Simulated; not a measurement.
# SnPS3 (Pc): the HSE06 gap against the k mesh of the hybrid

How far can the k mesh of the hybrid be lowered for the gap of SnPS3 (Pc)?

Program: the unnamed code. Level of theory: DFT, HSE06, plane waves, PAW. Results are calculated unless marked as measured.

### Step 1. Starting point

Symmetry: Pc, No. 7, monoclinic system. Conventional cell: a = 6.513 Å, b = 7.488 Å, c = 11.310 Å, α = 90.00°, β = 124.00°, γ = 90.00°. Nearest to Sn lie 6 S at 2.88 to 3.17 Å. Nearest to Sn lie 5 S at 2.80 to 3.05 Å. P has 3 S at 2.01 to 2.03 Å and 1 P at 2.20 Å nearest. P has 3 S at 2.02 to 2.04 Å and 1 P at 2.20 Å nearest. S has 1 P at 2.02 Å and 2 Sn at 2.83 to 3.08 Å nearest. S has 1 P at 2.02 Å and 2 Sn at 2.88 to 3.17 Å nearest. Farther neighbours and most contacts between anions are not listed.

The cell and positions come from the Crystallography Open Database and are kept as given unless a step says otherwise. The default PAW set here is soft_2. Its files were made with PBE.

### Step 2. k mesh of the hybrid: 2×2×2

Input file input.yaml:

```yaml
crystal:
  lattice:
    - [6.513, 0.0, 0.0]
    - [0.0, 7.488, 0.0]
    - [-6.3247841141, 0.0, 9.3761110691]
  atoms:
    - { symbol: Sn, position: [0.8046, 0.3856, 0.527] }
    - { symbol: Sn, position: [0.8046, 0.6144, 0.027] }
    - { symbol: Sn, position: [0.2409, 0.1245, 0.0279] }
    - { symbol: Sn, position: [0.2409, 0.8755, 0.5279] }
    - { symbol: P, position: [0.8728, 0.8608, 0.6836] }
    - { symbol: P, position: [0.8728, 0.1392, 0.1836] }
    - { symbol: P, position: [0.1266, 0.6447, 0.8174] }
    - { symbol: P, position: [0.1266, 0.3553, 0.3174] }
    - { symbol: S, position: [0.1021, 0.0517, 0.6942] }
    - { symbol: S, position: [0.1021, 0.9483, 0.1942] }
    - { symbol: S, position: [0.9025, 0.448, 0.805] }
    - { symbol: S, position: [0.9025, 0.552, 0.305] }
    - { symbol: S, position: [0.7038, 0.9462, 0.7788] }
    - { symbol: S, position: [0.7038, 0.0538, 0.2788] }
    - { symbol: S, position: [0.3652, 0.7437, 0.0149] }
    - { symbol: S, position: [0.3652, 0.2563, 0.5149] }
    - { symbol: S, position: [0.6407, 0.7511, 0.4898] }
    - { symbol: S, position: [0.6407, 0.2489, 0.9898] }
    - { symbol: S, position: [0.2859, 0.5633, 0.7147] }
    - { symbol: S, position: [0.2859, 0.4367, 0.2147] }
kpoints:
  mp_grid: { grid: [2, 2, 2] }
  band_path:
    path:
      - [0.0, 0.0, 0.0]
      - [0.0, 0.5, 0.0]
      - [0.0, 0.5, 0.5]
      - [0.0, 0.0, 0.5]
      - [-0.5, 0.0, 0.5]
      - [-0.5, 0.5, 0.5]
      - [-0.5, 0.5, 0.0]
      - [-0.5, 0.0, 0.0]
      - [0.0, 0.3, 0.0]
      - [-0.5, 0.3, 0.0]
    npoints: 1
hamiltonian:
  xc: hse06
scf:
  occupations: { method: fixed }
  n_extra_bands: 10
output:
  eigenvalues: true
```

On the command line:

```sh
> dft run input.yaml --threads 3 --pin off --max-ram 92160MiB --backend cuda --events-out ev --progress --plain --runs-dir out --devices 1 --max-vram 13GiB
```

Numbers of over 12 decimals in the logs are rounded to 6 here.

What it wrote:

```text
scf.n_extra_bands = 10 over 74 filled bands (N_el = 148.0): the run solves 84 bands
GPUs: using 1 of 1 available (devices: 1).
Engine: dft, x86_64-unknown-linux-gnu
Pseudopotentials: kind: paw
Pseudopotential: Sn, paw, valence charge 14, recommended cutoff 420 eV (normal), Sn.paw
Pseudopotential: P, paw, valence charge 5, recommended cutoff 420 eV (normal), P.paw
Pseudopotential: S, paw, valence charge 6, recommended cutoff 420 eV (normal), S.paw
Functional definition: HSE06
  parameter a = 0.25
  parameter omega = 0.11/bohr
  exchange = pbe_x - a*pbe_x_sr(omega) + a*exact_x_sr(omega)
  correlation = pbe_c
davidson cushion auto → on  (no smearing: the cushion is to keep the highest requested band from converging to the state above it; pin scf.eigensolver.cushion to override)
device memory: the entry about to start is reckoned to put 5.1 GiB on a device that reports 19.8 GiB free (of which the cap on the GPU budget leaves the run 13.0 GiB)
GPU FFT provider: cuFFT
GPU libraries: cuBLAS 13.8.2, cuFFT 12.4.0, cuSOLVER 12.3.4
Crystal: 20 atoms, lattice volume = 457.267 Å³
Basis set: ecut = 420 eV, 8927 PW (Γ)
Bands: 84, of which v1, the nominal top of the filled ones, is band 74 counted from 1 (73 counted from 0)
Symmetry: 2 space group operations
Space group: Pc (ITA 7), of the structure as read, at distance tolerance 7.7e-5 Å
k-points: 8
Non-local potential: Sn, projectors of the file, l = 0: 2, l = 1: 2, l = 2: 2, l = 3: 2
Non-local potential: P, projectors of the file, l = 0: 2, l = 1: 2, l = 2: 2
Non-local potential: S, projectors of the file, l = 0: 2, l = 1: 2, l = 2: 2
PAW form: soft (Blöchl's): semilocal exchange-correlation on the pseudo side does not see the compensation charge
PAW frozen core: Sn, regenerated for the run's functional, and the local potential with it (the file was generated under x = pbe(κ = 0.804, μ = 0.219515), c = pbe(β = 0.066725))
PAW frozen core: P, regenerated for the run's functional, and the local potential with it (the file was generated under x = pbe(κ = 0.804, μ = 0.219515), c = pbe(β = 0.066725))
PAW frozen core: S, regenerated for the run's functional, and the local potential with it (the file was generated under x = pbe(κ = 0.804, μ = 0.219515), c = pbe(β = 0.066725))
PAW one-centre angular grid: Sn, 590 points (default); XC on 64 Gauss nodes
PAW one-centre angular grid: P, 110 points (default); XC on 64 Gauss nodes
PAW one-centre angular grid: S, 110 points (default); XC on 64 Gauss nodes
Initial density: superposition of atomic densities (neutral atoms: chi_scale 0, normalization atom), corrected by the library's trained network
Initial wavefunctions: pseudopotential atomic-orbital guess
GPU buffer pool allocated for 194400 grid points (all kernels)
GPU transforms: local potential and band sums: pruned to the plane-wave sphere, on 45×54×75
Functional: x = pbe(κ = 0.804, μ = 0.219515), c = pbe(β = 0.066725), warm-up for x = pbe(κ = 0.804, μ = 0.219515) + 0.25 (exact − pbe) at short range (hse, ω = 0.207870 Å⁻¹), c = pbe(β = 0.066725); HSE06 as pw.x's `hse` composes it (authors' and Libxc's form: `xc: wpbeh`)
SCF iter   1: F=—  HF=-37951.175098 eV  |F-HF|=—  |Δ(HF+E_count)|=         —  Δρ=1.86e-3  dr2=1.66e-2  ethr=1.77e-3  ⟨swp⟩=8.4  Hψ=3343  notcnv=0
preconditioner: auto → none  [insulator: Δε(μ)=1.886 eV  Ē_g=12.766 eV  n_scr=94 (ndim 8)  ℏωp=21.1 eV  f_vac=0.009]
SCF iter   2: F=—  HF=-37951.184311 eV  |F-HF|=—  |Δ(HF+E_count)|=   9.21e-3  Δρ=1.20e-3  dr2=1.04e-2  ethr=1.12e-5  ⟨swp⟩=5.6  Hψ=2756  notcnv=0
SCF iter   3: F=—  HF=-37951.183540 eV  |F-HF|=—  |Δ(HF+E_count)|=   7.70e-4  Δρ=6.34e-4  dr2=2.25e-3  ethr=7.04e-6  ⟨swp⟩=4.0  Hψ=1824  notcnv=0
SCF iter   4: F=-37951.184341 eV  HF=-37951.184172 eV  |F-HF|=1.69e-4  |Δ(HF+E_count)|=   6.32e-4  Δρ=2.83e-4  dr2=3.47e-4  ethr=1.52e-6  ⟨swp⟩=3.0  Hψ=1669  notcnv=0
SCF 1 stopped early in 4 iterations: F = -37951.184341 eV  dr2 = 3.47e-4
[...]
SCF iter   4: F=—  HF=-37975.568371 eV  |F-HF|=—  |Δ(HF+E_count)|=   5.51e-2  Δρ=8.95e-4  dr2=4.36e-3  ethr=2.35e-6  ⟨swp⟩=4.6  Hψ=2555  notcnv=0
iter 5 solved again at ethr=7.55e-8 eV; its pass at ethr=2.35e-6 eV (dr2=1.12e-4 eV) is discarded
SCF iter   5: F=—  HF=-37975.566997 eV  |F-HF|=—  |Δ(HF+E_count)|=   1.37e-3  Δρ=1.86e-4  dr2=3.39e-4  ethr=7.55e-8  ⟨swp⟩=4.4  Hψ=3665  notcnv=0
SCF iter   6: F=—  HF=-37975.569234 eV  |F-HF|=—  |Δ(HF+E_count)|=   2.24e-3  Δρ=2.11e-4  dr2=2.61e-4  ethr=7.31e-8  ⟨swp⟩=5.4  Hψ=2606  notcnv=0
SCF iter   7: F=-37975.569152 eV  HF=-37975.569152 eV  |F-HF|=5.07e-7  |Δ(HF+E_count)|=   8.17e-5  Δρ=2.30e-5  dr2=6.93e-6  ethr=7.31e-8  ⟨swp⟩=4.0  Hψ=1952  notcnv=0
SCF 2 stopped early in 7 iterations: F = -37975.569152 eV  dr2 = 6.93e-6
  greatest PAW one-centre occupation: 0.993 electrons in one spin orbital (limit 2), on the Sn atom at site 3 (counted from 0), in its partial waves of l = 2
hybrid outer 1: dexx = +6.796e-2 eV, tail = 3.78e-4 eV
GPU FFT provider: cuFFT
GPU libraries: cuBLAS 13.8.2, cuFFT 12.4.0, cuSOLVER 12.3.4
GPU buffer pool allocated for 194400 grid points (all kernels)
GPU transforms: local potential and band sums: pruned to the plane-wave sphere, on 45×54×75
Exchange kernel: α = 0.2500, screened, ω = 0.2079 Å⁻¹, Wigner–Seitz truncation, v(0) = 1024.1374 eV·Å³, q-mesh 2×2×2, nearest image of the exchange supercell L = 13.03 Å, pair-density grid 27×36×48, without the augmentation charges, whose exchange is taken in its separable form by FFT convolution over the k-point mesh (sized by the pseudopotential files, 40×54×64 at the most), smooth part of the exact exchange by density-matrix convolution in up to 7.03 GiB of GPU memory as planned if the GPU has room (build and FFT work areas not counted)
Frozen-core exchange: fock
SCF iter   1: F=—  HF=-37975.566575 eV  |F-HF|=—  |Δ(HF+E_count)|=         —  Δρ=3.25e-5  dr2=8.74e-6  ethr=1.28e-6  ⟨swp⟩=3.6  Hψ=1567  notcnv=0
preconditioner: auto → none  [insulator: Δε(μ)=2.524 eV  Ē_g=10.100 eV  n_scr=94 (ndim 8)  ℏωp=18.0 eV  f_vac=0.009]
SCF iter   2: F=—  HF=-37975.566592 eV  |F-HF|=—  |Δ(HF+E_count)|=   1.70e-5  Δρ=2.25e-5  dr2=2.44e-6  ethr=4.71e-9  ⟨swp⟩=5.6  Hψ=2627  notcnv=0
iter 3 solved again at ethr=1.27e-10 eV; its pass at ethr=1.44e-9 eV (dr2=1.87e-7 eV) is discarded
SCF iter   3: F=—  HF=-37975.566591 eV  |F-HF|=—  |Δ(HF+E_count)|=   6.91e-7  Δρ=1.02e-5  dr2=2.72e-7  ethr=1.27e-10  ⟨swp⟩=3.1  Hψ=3150  notcnv=0
SCF iter   4: F=-37975.566592 eV  HF=-37975.566592 eV  |F-HF|=2.64e-8  |Δ(HF+E_count)|=   7.62e-7  Δρ=3.08e-6  dr2=4.41e-8  ethr=1.27e-10  ⟨swp⟩=7.4  Hψ=2300  notcnv=0  defer=10
SCF 3 converged in 4 iterations: F = -37975.566592 eV  dr2 = 4.41e-8
hybrid outer 2: dexx = +1.126e-5 eV, tail = 3.44e-7 eV, Δε = 1.38e-3 eV (about 5.87e-5 eV left of the loop's levels)
device memory: the entry about to start is reckoned to put 1.9 GiB on a device that reports 28.2 GiB free (of which the cap on the GPU budget leaves the run 13.0 GiB)
NSCF: frozen V_eff on 10 k-points
hybrid SCF converged: 2 outer / 11 inner (+4 warm-up), last move |dexx| = 1.13e-5 eV, tail = 3.44e-7 eV
Stability not checked: this state was not tested for a lower state beside it, because the functional holds exact exchange (a hybrid, or Hartree-Fock), whose exchange loop this test does not read (fock_operator; see scf.lower_state_search)
Free energy (F): -37975.566589 eV
Frozen-core exchange: fock
Harris-Foulkes:  -37975.566589 eV  (|F-HF|=2.64e-8)
Internal energy: -37975.566589 eV  (E = F + TS)
E sigma→0 (E₀):  -37975.566589 eV
Fermi energy:    5.482554 eV
--- Per-component energies (eV) ---
  E_band       = -794.102462
  E_kinetic    = 2309.254297
  E_local      = -6484.331774  (includes V_loc(G=0)·N_el)
  E_nonlocal   = 334.635881
  E_hartree    = 3212.376096
  E_xc         = -2344.589005
  E_vxc        = -1354.259295  (∫ρ·V_xc dr)
  E_exx        = -313.234224  (= α·E_x^exact, valence–valence)
  E_paw        = -26322.776970  (= ΣΔE_a)
  E_vpaw       = -1397.684218  (= ΣTr[D̂ρ^β])
  E_aug_tail   = 0.000031  (compensation charges beyond the density's cutoff)
  E_ewald      = -8366.513623
  E_core_change = -0.387298  (= ΣΔE_core)
  E_smearing   = -0.000000  (= −TS)
  E_closure    = -0.000000  (closes the sum)
  Σ components = -37975.566589   (vs F -37975.566589, Δ=-7.28e-12)
--- Band table (eV; the first three rows and the last of 8) ---
  k-point 0: bands = [... 70 lower, 4.7934, 5.0705, 5.0932, 5.3463, 8.3081, 8.5072, 8.9263, 8.9830, ... 6 higher]
  k-point 1: bands = [... 70 lower, 4.8574, 4.8574, 5.0677, 5.0677, 8.7380, 8.7380, 8.9813, 8.9813, ... 6 higher]
  k-point 2: bands = [... 70 lower, 4.8796, 5.0329, 5.4721, 5.4826, 8.4767, 8.6715, 9.0578, 9.1677, ... 6 higher]
  k-point 7: bands = [... 70 lower, 4.7541, 4.7541, 5.1452, 5.1452, 8.7844, 8.7844, 9.1541, 9.1541, ... 6 higher]
```

Elapsed: 1.9 min, on 1 × NVIDIA H100 80GB HBM3 (shared by 6 runs) with 3 threads of AMD EPYC 7R13 (Zen 3), shared host; peak memory 1.8 GiB; 2.8 min of CPU time.

This step gave:

- gap: 2.398 eV
- valence top at: k = (0.000, 0.300, 0.000)
- conduction bottom at: k = (-0.500, 0.300, 0.000)
- least direct gap: 2.680 eV
- exact-exchange fraction: 0.25

The gap is indirect, with the least direct gap 0.28 eV higher.

### Step 3. k mesh of the hybrid: 4×4×2

Edit input.yaml of step 2 so:

```diff
@@ -27,3 +27,3 @@
 kpoints:
-  mp_grid: { grid: [2, 2, 2] }
+  mp_grid: { grid: [4, 4, 2] }
   band_path:
```

What it wrote:

```text
[...]
GPUs: using 1 of 1 available (devices: 1).
[...]
GPU FFT provider: cuFFT
GPU libraries: cuBLAS 13.8.2, cuFFT 12.4.0, cuSOLVER 12.3.4
Crystal: 20 atoms, lattice volume = 457.267 Å³
Basis set: ecut = 420 eV, 8927 PW (Γ)
Bands: 84, of which v1, the nominal top of the filled ones, is band 74 counted from 1 (73 counted from 0)
Symmetry: 2 space group operations
[...]
k-points: 18 of 32 (time reversal used)
[...]
E sigma→0 (E₀):  -37975.610123 eV
Fermi energy:    5.560596 eV
[...]
--- Band table (eV; the first three rows and the last of 18) ---
  k-point 0: bands = [... 70 lower, 4.7902, 5.0702, 5.0910, 5.3442, 8.3067, 8.5069, 8.9265, 8.9800, ... 6 higher]
  k-point 1: bands = [... 70 lower, 4.8547, 4.8547, 5.0670, 5.0670, 8.7363, 8.7363, 8.9797, 8.9797, ... 6 higher]
  k-point 2: bands = [... 70 lower, 4.7264, 4.9806, 5.1914, 5.5606, 8.2830, 8.4510, 8.9916, 9.0283, ... 6 higher]
  k-point 17: bands = [... 70 lower, 4.7552, 4.7552, 5.1460, 5.1460, 8.7814, 8.7814, 9.1517, 9.1517, ... 6 higher]
[key lines of the parts left out:]
Free energy (F): -37975.610123 eV
```

Run time: 2.9 min. Hardware: 1 × NVIDIA H100 80GB HBM3 (shared by 6 runs) with 3 threads; peak memory 2.8 GiB; 6.1 min of CPU time.

This step gave:

```yaml
gap: 2.396 eV
valence_top_at: k = (0.000, 0.300, 0.000)
conduction_bottom_at: k = (-0.500, 0.250, 0.000)
least_direct_gap: 2.675 eV
```

The gap is 2.396 eV, −0.002 eV from the run before at this level.

### Step 4. The series

Differences are against the last row; a negative gap means that bands overlap, and a run with a band path holds that path's time. Times are wall times on 1 × NVIDIA H100 80GB HBM3 (shared by 6 runs) with 3 threads of AMD EPYC 7R13 (Zen 3), shared host, good to a factor of about two.

```
k mesh of the hybrid  gap (eV)  direct gap (eV)  gap error (eV)  energy error (meV/atom)  irreducible k     time
               2×2×2     2.398            2.680          +0.002                     +2.2              8  1.9 min
               4×4×2     2.396            2.675          +0.000                     +0.0             18  2.9 min
```

### Step 5. Outcome

| Property | Result |
| --- | --- |
| 2×2×2 | 2.398 eV |
| 4×4×2 | 2.396 eV |

The gap holds to 0.02 eV from 2×2×2 on, the cheapest setting tried. At 2×2×2 the gap is off by +0.002 eV and the energy by +2 meV/atom. The gap is read over the mesh and added points near the edges, so meshes differ mainly through the density and, for a hybrid, the exchange operator.

[Paths, hosts, dates, memory and timing lines, banners, echoed tables and standing remarks are left out of the program output.]

[Logs are printed without paths, hosts, clocks, repeated set-up lines and the standing remarks that a program may print on its own settings, such as how far it seeks lower states.]

[Runs of the session that timed out or met a known fault of the program may be left out.]

[Cells called generated may have been cut or substituted from an entry of the Crystallography Open Database or the Materials Project.]

[Hosts, paths, dates, database ids (printed as entryN), source tags and the programs' standing remarks are cut or masked in the printed files.]
